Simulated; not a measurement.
## Tc of LaPb3 (Pm-3m) from its phonons

Aim: the phonon-mediated transition temperature of LaPb3 (Pm-3m) at ambient pressure, over a range of μ*. The cell shown first is a relaxed one, from steps not shown here.

Method: DFT PBEsol, scalar-relativistic, plane waves, PAW.

The experiments to compare with:

“Physical and one-dimensional properties of single crystalline La5AgPb3” (2021, arxiv:2109.14716) quotes from earlier work for LaPb3 (earlier report): superconducting transition temperature (Tc) 4.18 K.

## 1. The cell after earlier relaxation steps

Symmetry: Pm-3m, No. 221, cubic system. The conventional cell has a = 4.881 Å, b = 4.881 Å, c = 4.881 Å, α = 90.00°, β = 90.00°, γ = 90.00°. Nearest to La lie 12 Pb at 3.45 Å. Nearest to Pb lie 4 La at 3.45 Å and 8 Pb at 3.45 Å. Farther neighbours are not listed.

## 2. Coupling and resistivity: q 2×2×2, k 4×4×4, scattering 8×8×8

The run that gives the couplings also evaluates McMillan's and Allen and Dynes's formulas and, where asked, the Eliashberg equations, over a range of μ*.

The input, input.yaml:

```yaml
crystal:
  lattice:
    - [4.8810664078, 0.0, 0.0]
    - [0.0, 4.8810664078, 0.0]
    - [0.0, 0.0, 4.8810664078]
  atoms:
    - { symbol: La, position: [0.0, 0.0, 0.0] }
    - { symbol: Pb, position: [0.0, 0.5, 0.5] }
    - { symbol: Pb, position: [0.5, 0.0, 0.5] }
    - { symbol: Pb, position: [0.5, 0.5, 0.0] }
kpoints:
  mp_grid: { grid: [4, 4, 4] }
hamiltonian:
  xc: pbesol
scf:
  occupations: { method: methfessel_paxton, width: 0.2 }
output:
  eigenvalues: true
phonons:
  method: dfpt
  qmesh: [2, 2, 2]
  temperatures: { t_max: 1000, t_step: 50 }
  qpath:
    path:
      - [[0.0, 0.0, 0.0], [0.0, 0.5, 0.0], [0.5, 0.5, 0.0], [0.0, 0.0, 0.0], [0.5, 0.5, 0.5], [0.0, 0.5, 0.0]]
      - [[0.5, 0.5, 0.5], [0.5, 0.5, 0.0]]
    npoints: 10
  electrical_resistivity:
    mesh: [8, 8, 8]
    temperatures: [20.0, 50.0, 80.0, 100.0, 150.0, 200.0, 273.0, 300.0, 400.0, 500.0, 600.0, 800.0]
  superconductivity: { mesh: [8, 8, 8] }
```

The run is started by

```
$ dft run input.yaml --threads 8 --pin off --max-ram 16384MiB --backend cpu --events-out ev --progress --plain --runs-dir out
```

Numbers of over 12 decimals in the logs are rounded to 6 here.

Log:

```text
Engine: dft, aarch64-unknown-linux-gnu
Pseudopotentials: kind: paw
Pseudopotential: La, paw, valence charge 11, recommended cutoff 420 eV (normal), La.paw
Pseudopotential: Pb, paw, valence charge 14, recommended cutoff 420 eV (normal), Pb.paw
Functional definition: PBEsol
  exchange = pbesol_x
  correlation = pbesol_c
Crystal: 4 atoms, lattice volume = 116.290 Å³
Basis set: ecut = 420 eV, 2301 PW (Γ), exchange–correlation on 72×72×72 points (8 copies of the dense FFT grid, shifted against one another)
Bands: 32, of which v1, the nominal top of the filled ones, is band 27 counted from 1 (26 counted from 0)
Symmetry: 48 space group operations
k-points: 10 of 64
Non-local potential: La, projectors of the file, l = 0: 3, l = 1: 2, l = 2: 2, l = 3: 3
Non-local potential: Pb, projectors of the file, l = 0: 2, l = 1: 2, l = 2: 2, l = 3: 2
PAW form: soft (Blöchl's): semilocal exchange-correlation on the pseudo side does not see the compensation charge
PAW frozen core: La, regenerated for the run's functional, and the local potential with it (the file was generated under x = pbe(κ = 0.804, μ = 0.219515), c = pbe(β = 0.066725))
PAW frozen core: Pb, regenerated for the run's functional, and the local potential with it (the file was generated under x = pbe(κ = 0.804, μ = 0.219515), c = pbe(β = 0.066725))
PAW one-centre angular grid: La, 590 points (default); XC on 64 Gauss nodes
PAW one-centre angular grid: Pb, 590 points (default); XC on 64 Gauss nodes
Initial density: superposition of atomic densities (neutral atoms: chi_scale 0, normalization atom), corrected by the library's trained network
Initial wavefunctions: pseudopotential atomic-orbital guess
Functional: x = pbesol(κ = 0.804, μ = 0.123457), c = pbesol(β = 0.046)
SCF iter   1: F=—  HF=-41427.914561 eV  |F-HF|=—  |Δ(HF+E_count)|=         —  Δρ=3.87e-3  dr2=4.46e-2  ethr=1.77e-3  ⟨swp⟩=5.3  Hψ=1198  notcnv=0
preconditioner: auto → Resta (q_TF=auto, 2.393 Å⁻¹)  ε∞=3.8  [insulator: Δε(μ)=0.217 eV  Ē_g=14.626 eV  σ=0.200 eV  W_gap=0.63  n_scr=26 (ndim 8)  ℏωp=24.6 eV  f_vac=0.000  D(μ)=4.31/eV (n_scr^D=32)  ε∞_Penn≈3.8]
SCF iter   2: F=—  HF=-41427.907498 eV  |F-HF|=—  |Δ(HF+E_count)|=   7.06e-3  S|Δr|=    0.00e0  Δρ=1.65e-3  dr2=3.23e-3  ethr=8.41e-5  ⟨swp⟩=2.1  Hψ=536  notcnv=0  defer=2
SCF iter   3: F=—  HF=-41427.906800 eV  |F-HF|=—  |Δ(HF+E_count)|=   6.98e-4  S|Δr|=    0.00e0  Δρ=5.44e-4  dr2=4.19e-4  ethr=6.10e-6  ⟨swp⟩=2.9  Hψ=596  notcnv=0  defer=2
SCF iter   4: F=—  HF=-41427.906707 eV  |F-HF|=—  |Δ(HF+E_count)|=   9.34e-5  S|Δr|=    0.00e0  Δρ=1.21e-4  dr2=1.66e-5  ethr=7.91e-7  ⟨swp⟩=2.3  Hψ=485  notcnv=0  defer=2
SCF iter   5: F=—  HF=-41427.906702 eV  |F-HF|=—  |Δ(HF+E_count)|=   4.93e-6  S|Δr|=    0.00e0  Δρ=2.45e-5  dr2=7.30e-7  ethr=3.13e-8  ⟨swp⟩=2.0  Hψ=434  notcnv=0  defer=2
SCF iter   6: F=—  HF=-41427.906704 eV  |F-HF|=—  |Δ(HF+E_count)|=   2.39e-6  S|Δr|=    0.00e0  Δρ=3.87e-6  dr2=2.40e-8  ethr=1.38e-9  ⟨swp⟩=2.2  Hψ=467  notcnv=0  defer=2
SCF iter   7: F=—  HF=-41427.906704 eV  |F-HF|=—  |Δ(HF+E_count)|=  1.46e-11  S|Δr|=    0.00e0  Δρ=8.04e-7  dr2=6.52e-10  ethr=4.54e-11  ⟨swp⟩=2.0  Hψ=591  notcnv=0  defer=2
SCF iter   8: F=—  HF=-41427.906704 eV  |F-HF|=—  |Δ(HF+E_count)|=  1.02e-10  S|Δr|=    0.00e0  Δρ=1.29e-7  dr2=1.69e-11  ethr=1.23e-12  ⟨swp⟩=2.4  Hψ=596  notcnv=0  defer=2
SCF iter   9: F=-41427.906704 eV  HF=-41427.906704 eV  |F-HF|=1.46e-11  |Δ(HF+E_count)|=    0.00e0  S|Δr|=    0.00e0  Δρ=3.55e-8  dr2=1.47e-12  ethr=1.00e-12  ⟨swp⟩=8.8  Hψ=1629  notcnv=0
SCF 1 converged in 9 iterations: F = -41427.906704 eV  dr2 = 1.47e-12
  greatest PAW one-centre occupation: 0.978 electrons in one spin orbital (limit 2), on the Pb atom at site 1 (counted from 0), in its partial waves of l = 2
phonons: the bands overlap, so this run is a metal and interpolates without the dipole-dipole term. If the crystal is really an insulator or semiconductor, its LO-TO splitting is missing
NSCF: frozen V_eff on 10 k-points
NSCF: frozen V_eff on 27 k-points
DFPT response loops at q = (0, 0, 0) (fractional): preconditioner auto → Kerker (q_TF=auto, 2.393 Å⁻¹) (partly filled bands, converged f_vac=0.000); β = 1.00, the filter's whole step (`scf.mixing.beta` (0.50) is not read by the response loops under this deck's `scf.mixing.preconditioner`; to damp them name `kerker` or `kerker_dos`, under which they read `scf.mixing.beta`, and type it under 1.00, their step now; both keys bind the ground state too); Broyden in place of MSR1
NSCF: frozen V_eff on 54 k-points
DFPT response loops at q = (0, 0, -0.5) (fractional): mixed as the last ones told, above
NSCF: frozen V_eff on 54 k-points
DFPT response loops at q = (0, -0.5, -0.5) (fractional): mixed as the last ones told, above
NSCF: frozen V_eff on 54 k-points
DFPT response loops at q = (-0.5, -0.5, -0.5) (fractional): mixed as the last ones told, above
SCF iter   1: F=—  HF=-41427.914561 eV  |F-HF|=—  |Δ(HF+E_count)|=         —  Δρ=3.87e-3  dr2=4.46e-2  ethr=1.77e-3  ⟨swp⟩=5.3  Hψ=1198  notcnv=0
SCF iter   2: F=—  HF=-41427.907498 eV  |F-HF|=—  |Δ(HF+E_count)|=   7.06e-3  S|Δr|=    0.00e0  Δρ=1.65e-3  dr2=3.23e-3  ethr=8.41e-5  ⟨swp⟩=2.1  Hψ=536  notcnv=0  defer=2
SCF iter   3: F=—  HF=-41427.906800 eV  |F-HF|=—  |Δ(HF+E_count)|=   6.98e-4  S|Δr|=    0.00e0  Δρ=5.44e-4  dr2=4.19e-4  ethr=6.10e-6  ⟨swp⟩=2.9  Hψ=596  notcnv=0  defer=2
SCF iter   4: F=—  HF=-41427.906707 eV  |F-HF|=—  |Δ(HF+E_count)|=   9.34e-5  S|Δr|=    0.00e0  Δρ=1.21e-4  dr2=1.66e-5  ethr=7.91e-7  ⟨swp⟩=2.3  Hψ=485  notcnv=0  defer=2
SCF iter   5: F=—  HF=-41427.906702 eV  |F-HF|=—  |Δ(HF+E_count)|=   4.93e-6  S|Δr|=    0.00e0  Δρ=2.45e-5  dr2=7.30e-7  ethr=3.13e-8  ⟨swp⟩=2.0  Hψ=434  notcnv=0  defer=2
SCF iter   6: F=—  HF=-41427.906704 eV  |F-HF|=—  |Δ(HF+E_count)|=   2.39e-6  S|Δr|=    0.00e0  Δρ=3.87e-6  dr2=2.40e-8  ethr=1.38e-9  ⟨swp⟩=2.2  Hψ=467  notcnv=0  defer=2
SCF iter   7: F=—  HF=-41427.906704 eV  |F-HF|=—  |Δ(HF+E_count)|=  1.46e-11  S|Δr|=    0.00e0  Δρ=8.04e-7  dr2=6.52e-10  ethr=4.54e-11  ⟨swp⟩=2.0  Hψ=591  notcnv=0  defer=2
SCF iter   8: F=—  HF=-41427.906704 eV  |F-HF|=—  |Δ(HF+E_count)|=  1.02e-10  S|Δr|=    0.00e0  Δρ=1.29e-7  dr2=1.69e-11  ethr=1.23e-12  ⟨swp⟩=2.4  Hψ=596  notcnv=0  defer=2
SCF iter   9: F=-41427.906704 eV  HF=-41427.906704 eV  |F-HF|=1.46e-11  |Δ(HF+E_count)|=    0.00e0  S|Δr|=    0.00e0  Δρ=3.51e-8  dr2=1.46e-12  ethr=1.00e-12  ⟨swp⟩=2.8  Hψ=738  notcnv=0
SCF 2 converged in 9 iterations: F = -41427.906704 eV  dr2 = 1.46e-12
NSCF: frozen V_eff on 10 k-points
NSCF: frozen V_eff on 10 k-points
[...]
SCF converged after 9 iterations
[...]
mean free path at 20 K (of a tensor a third of its trace): 653 nm by what each carries, 522 by the Fermi surface alone
  Hall coefficient in a weak field at 20 K (a third of the trace): 4.879e-11 m³/C (how far it moves between the two finest meshes is not known); by each state's relaxation time: 4.638e-11 m³/C; by a constant relaxation time: 1.756e-11 m³/C
  mean free path at 50 K (of a tensor a third of its trace): 68.0 nm by what each carries, 60.3 by the Fermi surface alone
  Hall coefficient in a weak field at 50 K (a third of the trace): 3.877e-11 m³/C (how far it moves between the two finest meshes is not known); by each state's relaxation time: 4.193e-11 m³/C; by a constant relaxation time: 2.124e-11 m³/C
  mean free path at 80 K (of a tensor a third of its trace): 34.0 nm by what each carries, 30.9 by the Fermi surface alone
  Hall coefficient in a weak field at 80 K (a third of the trace): 3.758e-11 m³/C (how far it moves between the two finest meshes is not known); by each state's relaxation time: 4.066e-11 m³/C; by a constant relaxation time: 2.299e-11 m³/C
  mean free path at 100 K (of a tensor a third of its trace): 25.8 nm by what each carries, 23.5 by the Fermi surface alone
  Hall coefficient in a weak field at 100 K (a third of the trace): 3.777e-11 m³/C (how far it moves between the two finest meshes is not known); by each state's relaxation time: 4.079e-11 m³/C; by a constant relaxation time: 2.375e-11 m³/C
  mean free path at 150 K (of a tensor a third of its trace): 16.0 nm by what each carries, 14.6 by the Fermi surface alone
  Hall coefficient in a weak field at 150 K (a third of the trace): 3.735e-11 m³/C (how far it moves between the two finest meshes is not known); by each state's relaxation time: 4.026e-11 m³/C; by a constant relaxation time: 2.398e-11 m³/C
  mean free path at 200 K (of a tensor a third of its trace): 11.5 nm by what each carries, 10.5 by the Fermi surface alone
  Hall coefficient in a weak field at 200 K (a third of the trace): 3.521e-11 m³/C (how far it moves between the two finest meshes is not known); by each state's relaxation time: 3.801e-11 m³/C; by a constant relaxation time: 2.246e-11 m³/C
  mean free path at 273 K (of a tensor a third of its trace): 8.16 nm by what each carries, 7.41 by the Fermi surface alone
  Hall coefficient in a weak field at 273 K (a third of the trace): 3.088e-11 m³/C (how far it moves between the two finest meshes is not known); by each state's relaxation time: 3.357e-11 m³/C; by a constant relaxation time: 1.884e-11 m³/C
  mean free path at 300 K (of a tensor a third of its trace): 7.37 nm by what each carries, 6.68 by the Fermi surface alone
  Hall coefficient in a weak field at 300 K (a third of the trace): 2.931e-11 m³/C (how far it moves between the two finest meshes is not known); by each state's relaxation time: 3.197e-11 m³/C; by a constant relaxation time: 1.733e-11 m³/C
  mean free path at 400 K (of a tensor a third of its trace): 5.42 nm by what each carries, 4.90 by the Fermi surface alone
  Hall coefficient in a weak field at 400 K (a third of the trace): 2.281e-11 m³/C (how far it moves between the two finest meshes is not known); by each state's relaxation time: 2.552e-11 m³/C; by a constant relaxation time: 1.147e-11 m³/C
  mean free path at 500 K (of a tensor a third of its trace): 4.27 nm by what each carries, 3.85 by the Fermi surface alone
  Hall coefficient in a weak field at 500 K (a third of the trace): 1.477e-11 m³/C (how far it moves between the two finest meshes is not known); by each state's relaxation time: 1.764e-11 m³/C; by a constant relaxation time: 5.345e-12 m³/C
  mean free path at 600 K (of a tensor a third of its trace): 3.55 nm by what each carries, 3.16 by the Fermi surface alone
  Hall coefficient in a weak field at 600 K (a third of the trace): 5.194e-12 m³/C (how far it moves between the two finest meshes is not known); by each state's relaxation time: 8.305e-12 m³/C; by a constant relaxation time: -1.102e-12 m³/C
  mean free path at 800 K (of a tensor a third of its trace): 2.67 nm by what each carries, 2.33 by the Fermi surface alone
  Hall coefficient in a weak field at 800 K (a third of the trace): -1.656e-11 m³/C (how far it moves between the two finest meshes is not known); by each state's relaxation time: -1.294e-11 m³/C; by a constant relaxation time: -1.471e-11 m³/C
  the resistivity times a path that all electrons share, by the Fermi surface of the deck's mesh alone (a third of the trace): 1.158e-15 Ω·m²
  not converged in the mesh (λ; λ_tr; the resistivity at 20 K by 2.13 %; the resistivity at 50 K by 6.20 %; the resistivity at 80 K by 7.27 %; the resistivity at 100 K by 8.25 %; the resistivity at 150 K by 8.90 %; the resistivity at 200 K by 7.87 %; the resistivity at 273 K by 5.00 %; the resistivity at 300 K by 4.57 %; the resistivity at 600 K by 3.17 %; the resistivity at 800 K by 4.94 %): between neighbouring mes [...]
  vibrations of 8 cells: unjudged by the run; compare a larger repeat
  the changes of the potential over all sites missed a rigid shift's by 0.00 % (the site terms' by 0.05 %)
  at the force constants' own smearing the fine mesh and the k-points of their solves give squared frequencies that differ by 94.4 % of the larger at the most, at (-0.5, -0.5, -0.5)
--- Superconductivity: potentials and phonons of a 2×2×2 supercell ---
           mesh         λ    ħω_log (meV)  μ* declared at (meV)
          8×8×8    0.5442           7.536                8.497
          4×4×4    0.5776           7.851                8.672
  λ by the species' shares of the modes' patterns: La 0.1255, Pb 0.4186
  with the Fermi level up to 14.9 meV (the hardest mode) off, states and modes as they are: density of states 1.0912 to 1.1175 /eV of one spin and cell, λ 0.5405 to 0.5546
  transition temperature on the deck's mesh (K), isotropic and anisotropic, restricted to the Fermi surface (FSR) and over the full bandwidth (FBW), and the last with the density of states resolved in a narrower window:
        μ*   McMillan   Allen–Dynes      iso. FSR      iso. FBW    aniso. FSR    aniso. FBW  narrow window
      0.08      1.850         1.900         1.784         1.773         1.812         1.802          1.813
      0.10      1.456         1.492         1.368         1.362         1.394         1.389          1.394
      0.12      1.109         1.133         1.014         1.016         1.038         1.040          1.038
      0.13      0.953         0.974         0.860         0.866         0.884         0.889          0.884
      0.14      0.810         0.827         0.722         0.731         0.744         0.752          0.744
      0.16      0.563         0.573         0.490         0.504         0.509         0.523          0.510
      0.20      0.220         0.223         0.186         0.204         0.199         0.216          0.200
  isotope coefficients −∂ln Tc/∂ln M under μ* = 0.13, the force constants as they are, of the isotropic transitions restricted to the Fermi surface and over the full bandwidth: La 0.067 and 0.065, Pb 0.289 and 0.285
  gaps at the Fermi level over the full bandwidth under μ* = 0.1, 0.347 K: 0.099 to 0.280 meV
  gaps at the Fermi level over the full bandwidth under μ* = 0.13, 0.222 K: 0.053 to 0.184 meV
  gaps at the Fermi level over the full bandwidth under μ* = 0.16, 0.131 K: 0.025 to 0.112 meV
  not converged in the mesh (λ, the transition temperature): between neighbouring meshes, the two finest first, λ moves by 6.14 % and the anisotropic transition temperature over the full bandwidth at μ* = 0.13 by 41.86 %; converged means that the two finest part by at most 2.00 % and 5.00 %
  vibrations of 8 cells: unjudged by the run; compare a larger repeat
  the changes of the potential over all sites missed a rigid shift's by 0.00 % (the site terms' by 0.05 %)
  at the force constants' own smearing the fine mesh and the k-points of their solves give squared frequencies that differ by 94.4 % of the larger at the most, at (-0.5, -0.5, -0.5)
[key lines of the parts left out:]
Free energy (F): -41427.906704 eV
Fermi energy:    12.305394 eV
```

Wall time 3.3 min (8 threads of Arm Neoverse V1, shared host); peak memory 5 GiB; 24 min of CPU time.

Reading the cycles: dr2 is the Hartree energy of the density residual (eV), the measure of convergence; HF is the Harris–Foulkes estimate of the energy, which meets the free energy F at convergence.

This step gave:

| Item | Value |
| --- | --- |
| volume per atom | 29.07 Å³ |
| metallic on mesh | yes |
| gap on the k-mesh | 0 eV |
| zero point energy | 0.04658 eV/cell |
| share of imaginary modes in the plain interpolation between solved wavevectors | 0 |
| highest frequency, solved or plainly interpolated | 116.7 cm⁻¹ |
| Debye temperature (second moment) | 124 K |
| resistivity at 300 K | 17.33 μΩ cm |
| coupling constant λ | 0.5442 |
| density of states at the Fermi level | 1.098 states/eV a spin and cell |
| log mean phonon energy ħω_log | 7.536 meV |
| transport coupling constant λ_tr | 0.5399, 0.5399, 0.5399 (xx, yy, zz) |
| Drude plasma energy | 6.407, 6.407, 6.407 eV (xx, yy, zz) |
| resistivity times mean free path | 11.58, 11.58, 11.58 × 10⁻¹⁶ Ω m² (xx, yy, zz) |
| second-moment phonon energy ħω₂ | 8.497 meV |

Transition temperatures:

```tsv
μ*	McMillan Tc (K)	Allen–Dynes Tc (K)	isotropic Fermi-surface Tc (K)	isotropic full bandwidth Tc (K)	anisotropic Fermi-surface Tc (K)	anisotropic full bandwidth Tc (K)	anisotropic narrow window Tc (K)
0.08	1.85	1.9	1.78	1.77	1.81	1.8	1.81
0.1	1.46	1.49	1.37	1.36	1.39	1.39	1.39
0.12	1.11	1.13	1.01	1.02	1.04	1.04	1.04
0.13	0.953	0.974	0.86	0.866	0.884	0.889	0.884
0.14	0.81	0.827	0.722	0.731	0.744	0.752	0.744
0.16	0.563	0.573	0.49	0.504	0.509	0.523	0.51
0.2	0.22	0.223	0.186	0.204	0.199	0.216	0.2
```

(Continued in part 2 of 2.)

[Logs are printed without paths, hosts, clocks, repeated set-up lines and the standing remarks that a program may print on its own settings, such as how far it seeks lower states.]

[Hosts, paths, dates, database ids (printed as entryN), source tags and the programs' standing remarks are cut or masked in the printed files.]
